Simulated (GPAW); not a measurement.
# YN (P6_3/mmc): G0W0 on several meshes in GPAW

Aim: the GW shift of YN (P6_3/mmc) against the k mesh.

Program: GPAW 26.7.0. Level of theory: LDA and many-body steps on it, plane waves. Results are calculated unless marked as measured.

### 1. The starting structure

The structure is hexagonal, space group P6_3/mmc (No. 194). The conventional cell has a = 4.040 Å, b = 4.040 Å, c = 4.930 Å, α = 90.00°, β = 90.00°, γ = 120.00°. Nearest to Y lie 5 N at 2.33 to 2.46 Å. N has 5 Y at 2.33 to 2.46 Å nearest. Farther neighbours and most contacts between anions are not listed.

Structure file:

```xyz
4
Lattice="4.0399 0.0000 0.0000 -2.0199 3.4986 0.0000 0.0000 0.0000 4.9298" Properties=species:S:1:pos:R:3 pbc="T T T"
Y     0.0000    2.3324    3.6974
Y     2.0199    1.1662    1.2325
N     0.0000    2.3324    1.2325
N     2.0199    1.1662    3.6974
```

The cell and positions are those that the Materials Project relaxed with its own functionals (PBE, PBE+U or r2SCAN), kept fixed. This is not the form that YN usually takes at ambient conditions.

### 2. Empty states on the mesh, 3×3×4 mesh, 244 bands

This step: GPAW 26.7.0; DFT, LDA, plane waves, PAW.

The sums over transitions need many empty states on a uniform mesh; this step solves for them.

run.py

```python
import json
import numpy as np
from gpaw.mpi import world
from gpaw import GPAW

calc = GPAW('gs.gpw').fixed_density(kpts={'size': (3, 3, 4), 'gamma': True},
    parallel={'domain': 1, 'band': 1},
    txt='nscf.txt')
calc.diagonalize_full_hamiltonian(nbands=244)
calc.write('full.gpw', mode='all')
res = {}
kpts = calc.get_ibz_k_points()
res['kpts'] = kpts
res['eigenvalues'] = [calc.get_eigenvalues(kpt=k) for k in range(len(kpts))]
res['n_electrons'] = calc.get_number_of_electrons()

if world.rank == 0:
    with open('result.json', 'w') as f:
        json.dump(res, f, default=lambda x: x.tolist())
```

On the command line:

```sh
$ mpirun -n 4 gpaw python run.py
```

Numbers of over 12 decimals in the logs are rounded to 6 here.

The log of the run:

```text
Diagonalizing LCAO Hamiltonian
Converting LCAO to pw mode
convergence criteria:
- Maximum integral of absolute [eigenst]ate change: 4e-08 eV^2 / valence electron
maximum number of iterations: 100

SCF iterations
|iter     |     time |      energy | eigst |  dens |
|iter:   1|  |             | +0.25 |       |
|iter:   2|  |             | -1.27 |       |
|iter:   3|  |             | -2.25 |       |
[...]
|iter:  19|  |             | -7.09 |       |
|iter:  20|  |             | -7.24 |       |
|iter:  21|  |             | -7.50c|       |
SCF steps: 21
  __  _  _
 | _ |_)|_||  |
 |__||  | ||/\| - 26.7.0

Input parameters:
  mode=PW(ecut=600.0),
  convergence={'density': 1e-06, 'bands': -3},
  gpts=array([24, 24, 28]),
  kpts=MonkhorstPack(size=(3, 3, 4), gamma=True),
  maxiter=100,
  nbands=24,
  occupations=Occupations(name='fermi-dirac', width=0.001, fixmagmom=False),
  parallel={'domain': 1, 'band': 1},
  xc=XC(name='LDA')
Matrix size: 2300x2300
# Writing to full.gpw (mode='all')
  [... matrices ...]

timing:  # [seconds]
  Total: 29.927  # ━━━━━━━━━━━━━━━━━━━━━━━━━━━━━━━━━━━━━━━━━━━━━━━━━━━━━━━━━━
```

It took 36 s on 4 MPI ranks of Arm Neoverse V2, shared host; peak memory 2.4 GiB; 2.4 min of CPU time.

Numbers from this step:

```
gap                                                           : 0.6500 eV
k of the valence top                                          : 0, 0, 0
k of the conduction bottom                                    : 0.3333, 0.3333, 0
least direct gap                                              : 0.9139 eV
k points computed                                             : 10
lowest point of the top converged band, above the valence top : 114.0091 eV
```

On this mesh the gap is 0.650 eV.

### 3. 3×3×4

Now the one-shot GW correction: screening in the RPA, then the self-energy of the levels asked for.

This step: G0W0 on LDA, plane waves, PAW.

run.py

```python
import json
import numpy as np
from gpaw.mpi import world
from gpaw.response.g0w0 import G0W0

gw = G0W0('full.gpw',
    filename='gw',
    kpts=[0, 7],
    bands=(14, 18),
    ecut=78,
    nbands=108,
    integrate_gamma='WS',
    ppa=True)
gw.calculate()
res = {mode: {k: v for k, v in r.items() if k != 'sigma_eskwn'}
       for mode, r in gw.all_results.items()}

if world.rank == 0:
    with open('result.json', 'w') as f:
        json.dump(res, f, default=lambda x: x.tolist())
```

On the command line:

```sh
$ mpirun -n 4 gpaw python run.py
```

The log of the run:

```text
Using integrator: PointIntegrator
FrequencyGridDescriptor(from 0.000+0.000j to 0.000+27.211j eV, 2 points)
Nonperiodic BCs:  [False False False]
Using integrator: PointIntegrator
FrequencyGridDescriptor(from 0.000+0.000j to 0.000+27.211j eV, 2 points)
Nonperiodic BCs:  [False False False]
  ___  _ _ _
 |   || | | |
 | | || | | |
 |__ ||_____|
 |___|

BZ k-points: Symmetries present (total): 12

  [... matrices ...]
36 k-points: 3 x 3 x 4 Monkhorst-Pack grid + [0.000000,0.000000,1/8]
10 k-points in the irreducible part of the Brillouin zone
       k-points in crystal coordinates                weights
   0:     0.00000000    0.00000000    0.00000000          1/36
   1:     0.00000000    0.00000000    0.25000000          2/36
   2:     0.00000000    0.00000000    0.50000000          1/36
   3:     0.33333333    0.00000000   -0.25000000          6/36
   4:     0.33333333    0.00000000    0.00000000          6/36
   5:     0.33333333    0.00000000    0.25000000          6/36
   6:     0.33333333    0.00000000    0.50000000          6/36
   7:     0.33333333    0.33333333    0.00000000          2/36
   8:     0.33333333    0.33333333    0.25000000          4/36
   9:     0.33333333    0.33333333    0.50000000          2/36

Distributing spins, k-points and bands (1 x 2 x 4) over 4 processes
Number of blocks: 1

Quasi particle states:
k-points (IBZ indices): [0, 7]
Band range: (14, 18)
  [... matrices ...]
Computational parameters:
Plane wave cut-off: 78 eV
Number of bands: 108
Coulomb cutoff: None
Broadening: 0.1 eV

fxc modes: GW
Kernel: RPA
Using Godby-Needs plasmon-pole approximation:
  Fitting energy: i*E0, E0 = 1.000 Hartree
Summing all q:

Calculating screened Coulomb potential
No Coulomb truncation
FrequencyGridDescriptor(from 0.000+0.000j to 0.000+27.211j eV, 2 points)
Removing empty qpoint cache files...

Calculating chi0 body with:
    Ground state adapter containing:
    Number of spins: 1
    Number of kpoints: 36
    Number of irreducible kpoints: 10
    Number of completely occupied states: 16
    Number of partially occupied states: 16
    Occupied states memory: 3.9375 M / cpu

    Linear response parametrization:
    q_c: [0.0, 0.0, 0.0]
    Number of frequency points: 2
    Planewave cutoff: 78.0
    Number of bands: 108
    Number of planewaves: 109
    Broadening (eta): 1e-06
    comm.size: 4
    kncomm.size: 4
    blockcomm.size: 1

    Memory estimate of potentially large arrays:
        chi0_wGG: 0.362579 M / cpu
Integrating chi0 body.

Symmetries of q_c:
    Direct symmetries (Uq -> q): 12
    Indirect symmetries (TUq -> q): 0
In total 12 allowed symmetries.

  [... matrices ...]
10 groups of equivalent kpoints. 72.222222% reduction.

Integral kind: response function
Integrating chi0 head and wings.

Symmetries of q_c:
    Direct symmetries (Uq -> q): 12
    Indirect symmetries (TUq -> q): 0
In total 12 allowed symmetries.

  [... matrices ...]
10 groups of equivalent kpoints. 72.222222% reduction.

Integral kind: response function wings

Calculating chi0 body with:
    Ground state adapter containing:
    Number of spins: 1
    Number of kpoints: 36
    Number of irreducible kpoints: 10
    Number of completely occupied states: 16
    Number of partially occupied states: 16
    Occupied states memory: 3.9375 M / cpu

[... the further q-points ...]

Results:
f:      Occupation numbers
eps:     KS-eigenvalues [eV]
vxc:     KS vxc [eV]
exx:     Exact exchange [eV]
sigma:   Self-energies [eV]
dsigma:  Self-energy derivatives
Z:       Renormalization factors
qp:      QP-energies [eV]

k-point 0 (0): (0.000, 0.000, 0.000)                GW
band       f     eps     vxc     exx   sigma  dsigma       Z      qp
                                                                   GW
  14   1.000   4.979 -16.834 -20.490   3.463  -0.276   0.783   4.828
  15   1.000   6.278 -17.509 -20.281   3.000  -0.289   0.776   6.455
  16   0.000   8.079 -10.224  -5.973  -3.762  -0.219   0.820   8.480
  17   0.000   9.216 -14.147  -8.157  -4.374  -0.227   0.815  10.533

k-point 1 (7): (0.333, 0.333, 0.000)                GW
band       f     eps     vxc     exx   sigma  dsigma       Z      qp
                                                                   GW
  14   1.000   5.081 -16.540 -19.711   3.142  -0.286   0.777   5.058
  15   1.000   6.014 -17.409 -20.146   2.915  -0.289   0.776   6.151
  16   0.000   6.928 -11.911  -7.222  -3.635  -0.218   0.821   7.794
  17   0.000   7.815 -13.418  -8.800  -3.388  -0.234   0.811   8.812
```

Wall time 25 s (4 MPI ranks); peak memory 1.3 GiB; 100 s of CPU time.

This step gave:

| Property | Result |
| --- | --- |
| G0W0 gap on the points computed | 1.339 eV |
| least direct G0W0 gap on the computed points | 1.642 eV |
| Z at the valence top | 0.7756 |
| Z at the conduction bottom | 0.8209 |
| starting gap on the mesh | 0.6500 eV |
| k of the valence top | 0, 0, 0 |
| k of the conduction bottom | 0.3333, 0.3333, 0 |

The gap on the mesh goes from 0.65 eV to 1.34 eV, a correction of +0.69 eV.

### 4. Empty states on the mesh, 3×3×2 mesh, 118 bands

This step: DFT, LDA, plane waves, PAW.

run.py

```python
import json
import numpy as np
from gpaw.mpi import world
from gpaw import GPAW

calc = GPAW('gs.gpw').fixed_density(kpts={'size': (3, 3, 2), 'gamma': True},
    nbands=137,
    convergence={'bands': 118},
    txt='nscf.txt')
calc.write('full.gpw', mode='all')
res = {}
kpts = calc.get_ibz_k_points()
res['kpts'] = kpts
res['eigenvalues'] = [calc.get_eigenvalues(kpt=k) for k in range(len(kpts))]
res['n_electrons'] = calc.get_number_of_electrons()

if world.rank == 0:
    with open('result.json', 'w') as f:
        json.dump(res, f, default=lambda x: x.tolist())
```

On the command line:

```sh
$ mpirun -n 4 gpaw python run.py
```

The log of the run:

```text
Diagonalizing LCAO Hamiltonian
Converting LCAO to pw mode
convergence criteria:
- Maximum integral of absolute [eigenst]ate change: 4e-08 eV^2 / valence electron
maximum number of iterations: 100

SCF iterations
|iter     |     time |      energy | eigst |  dens |
|iter:   1|  |             | +4.11 |       |
|iter:   2|  |             | +2.87 |       |
|iter:   3|  |             | +1.72 |       |
[...]
|iter:  11|  |             | -6.48 |       |
|iter:  12|  |             | -7.10 |       |
|iter:  13|  |             | -7.67c|       |
SCF steps: 13
  __  _  _
 | _ |_)|_||  |
 |__||  | ||/\| - 26.7.0

Input parameters:
  mode=PW(ecut=600.0),
  convergence={'bands': 118},
  gpts=array([24, 24, 28]),
  kpts=MonkhorstPack(size=(3, 3, 2), gamma=True),
  maxiter=100,
  nbands=137,
  occupations=Occupations(name='fermi-dirac', width=0.001, fixmagmom=False),
  parallel={},
  xc=XC(name='LDA')
# Writing to full.gpw (mode='all')
  [... matrices ...]

timing:  # [seconds]
  Total: 0.038  # ━━━━━━━━━━━━━━━━━━━━━━━━━━━━━━━━━━━━━━━━━━━━━━━━━━━━━━━━━━━
```

Elapsed: 13 s, on 4 MPI ranks; peak memory 0.76 GiB.

Numbers from this step:

- gap: 0.6500 eV
- k of the valence top: 0, 0, 0
- k of the conduction bottom: 0.3333, 0.3333, 0
- least direct gap: 0.9139 eV
- k points computed: 6
- lowest point of the top converged band, above the valence top: 64.1497 eV

On this mesh the gap is 0.650 eV.

### 5. 3×3×2

This step: G0W0 on LDA, plane waves, PAW.

run.py

```python
import json
import numpy as np
from gpaw.mpi import world
from gpaw.response.g0w0 import G0W0

gw = G0W0('full.gpw',
    filename='gw',
    kpts=[0, 4],
    bands=(14, 18),
    ecut=78,
    nbands=108,
    integrate_gamma='WS',
    ppa=True)
gw.calculate()
res = {mode: {k: v for k, v in r.items() if k != 'sigma_eskwn'}
       for mode, r in gw.all_results.items()}

if world.rank == 0:
    with open('result.json', 'w') as f:
        json.dump(res, f, default=lambda x: x.tolist())
```

On the command line:

```sh
$ mpirun -n 4 gpaw python run.py
```

The log of the run:

```text
Using integrator: PointIntegrator
FrequencyGridDescriptor(from 0.000+0.000j to 0.000+27.211j eV, 2 points)
Nonperiodic BCs:  [False False False]
Using integrator: PointIntegrator
FrequencyGridDescriptor(from 0.000+0.000j to 0.000+27.211j eV, 2 points)
Nonperiodic BCs:  [False False False]
  ___  _ _ _
 |   || | | |
 | | || | | |
 |__ ||_____|
 |___|

BZ k-points: Symmetries present (total): 12

  [... matrices ...]
18 k-points: 3 x 3 x 2 Monkhorst-Pack grid + [0.000000,0.000000,1/4]
6 k-points in the irreducible part of the Brillouin zone
       k-points in crystal coordinates                weights
   0:     0.00000000    0.00000000    0.00000000          1/18
   1:     0.00000000    0.00000000    0.50000000          1/18
   2:     0.33333333    0.00000000    0.00000000          6/18
   3:     0.33333333    0.00000000    0.50000000          6/18
   4:     0.33333333    0.33333333    0.00000000          2/18
   5:     0.33333333    0.33333333    0.50000000          2/18

Distributing spins, k-points and bands (1 x 2 x 4) over 4 processes
Number of blocks: 1

Quasi particle states:
k-points (IBZ indices): [0, 4]
Band range: (14, 18)
  [... matrices ...]
Computational parameters:
Plane wave cut-off: 78 eV
Number of bands: 108
Coulomb cutoff: None
Broadening: 0.1 eV

fxc modes: GW
Kernel: RPA
Using Godby-Needs plasmon-pole approximation:
  Fitting energy: i*E0, E0 = 1.000 Hartree
Summing all q:

Calculating screened Coulomb potential
No Coulomb truncation
FrequencyGridDescriptor(from 0.000+0.000j to 0.000+27.211j eV, 2 points)
Removing empty qpoint cache files...

Calculating chi0 body with:
    Ground state adapter containing:
    Number of spins: 1
    Number of kpoints: 18
    Number of irreducible kpoints: 6
    Number of completely occupied states: 16
[...]
q_c: [0.0, 0.0, 0.0]
    Number of frequency points: 2
    Planewave cutoff: 78.0
    Number of bands: 108
    Number of planewaves: 109
    Broadening (eta): 1e-06
    comm.size: 4
    kncomm.size: 4
    blockcomm.size: 1

    Memory estimate of potentially large arrays:
        chi0_wGG: 0.362579 M / cpu
Integrating chi0 body.

Symmetries of q_c:
    Direct symmetries (Uq -> q): 12
    Indirect symmetries (TUq -> q): 0
In total 12 allowed symmetries.

  [... matrices ...]
6 groups of equivalent kpoints. 66.666667% reduction.

Integral kind: response function
Integrating chi0 head and wings.

Symmetries of q_c:
    Direct symmetries (Uq -> q): 12
    Indirect symmetries (TUq -> q): 0
In total 12 allowed symmetries.

  [... matrices ...]
6 groups of equivalent kpoints. 66.666667% reduction.

Integral kind: response function wings

Calculating chi0 body with:
    Ground state adapter containing:
    Number of spins: 1
    Number of kpoints: 18
    Number of irreducible kpoints: 6
    Number of completely occupied states: 16
    Number of partially occupied states: 16
    Occupied states memory: 3.9375 M / cpu

[... the further q-points ...]

Results:
f:      Occupation numbers
eps:     KS-eigenvalues [eV]
vxc:     KS vxc [eV]
exx:     Exact exchange [eV]
sigma:   Self-energies [eV]
dsigma:  Self-energy derivatives
Z:       Renormalization factors
qp:      QP-energies [eV]

k-point 0 (0): (0.000, 0.000, 0.000)                GW
band       f     eps     vxc     exx   sigma  dsigma       Z      qp
                                                                   GW
  14   1.000   4.979 -16.834 -20.586   3.624  -0.299   0.770   4.881
  15   1.000   6.278 -17.509 -20.437   3.208  -0.299   0.770   6.494
  16   0.000   8.079 -10.224  -5.943  -3.869  -0.225   0.816   8.415
[...]
k-point 1 (4): (0.333, 0.333, 0.000)                GW
band       f     eps     vxc     exx   sigma  dsigma       Z      qp
                                                                   GW
[...]
16   0.000   6.928 -11.911  -7.043  -3.872  -0.225   0.816   7.741
  17   0.000   7.815 -13.418  -8.812  -3.453  -0.239   0.807   8.745
```

The job ended after 11 s (4 MPI ranks; peak memory 1.2 GiB).

Numbers from this step:

| Property | Result |
| --- | --- |
| G0W0 gap on the points computed | 1.247 eV |
| least direct G0W0 gap on the computed points | 1.567 eV |
| Z at the valence top | 0.7699 |
| Z at the conduction bottom | 0.8162 |
| starting gap on the mesh | 0.6500 eV |
| k of the valence top | 0, 0, 0 |
| k of the conduction bottom | 0.3333, 0.3333, 0 |

Against G0W0 in GPAW (3×3×4 mesh, 108 bands, screening to 78 eV, Godby-Needs plasmon pole), the gap moves by −0.091 eV.

### 6. Side by side

Times are wall times on 4 MPI ranks of Arm Neoverse V2, shared host, good to a factor of about two.

```
  run   mesh  bands  screening cutoff (eV)  DFT gap (eV)  gap on the mesh (eV)  direct (eV)  time
3×3×4  3×3×4    108                     78         0.650                 1.339        1.642  25 s
3×3×2  3×3×2    108                     78         0.650                 1.247        1.567  11 s
```

### 7. Outcome

| Item | Value |
| --- | --- |
| 3×3×4 | 1.339 eV |
| 3×3×2 | 1.247 eV |
| known limits | not at the basis limit; no spin-orbit coupling; coarse k mesh |

3×3×2: −0.091 eV against 3×3×4. Bands and cutoff are finite, so the gap is not at the basis limit. The miss can reach some tenths of an eV and take either sign; the mesh is an error of its own. These stock PAW sets were not made for GW. In the G0W0 runs levels were corrected at 2 k points alone, so a gap called «on the mesh» is the least over those, and an edge elsewhere would be missed. The 3×3×4 mesh is coarse for this cell, which bears on the long-range parts of exchange and screening. The many-body steps are scalar-relativistic: spin-orbit coupling is not in them.

[Paths, hosts, dates, memory and timing lines, banners, echoed tables and standing remarks are left out of the program output.]

[Logs are printed without paths, hosts, clocks, repeated set-up lines and the standing remarks that a program may print on its own settings, such as how far it seeks lower states.]

[Runs of the session that timed out or met a known fault of the program may be left out.]

[Hosts, paths, dates, database ids (printed as entryN), source tags and the programs' standing remarks are cut or masked in the printed files.]
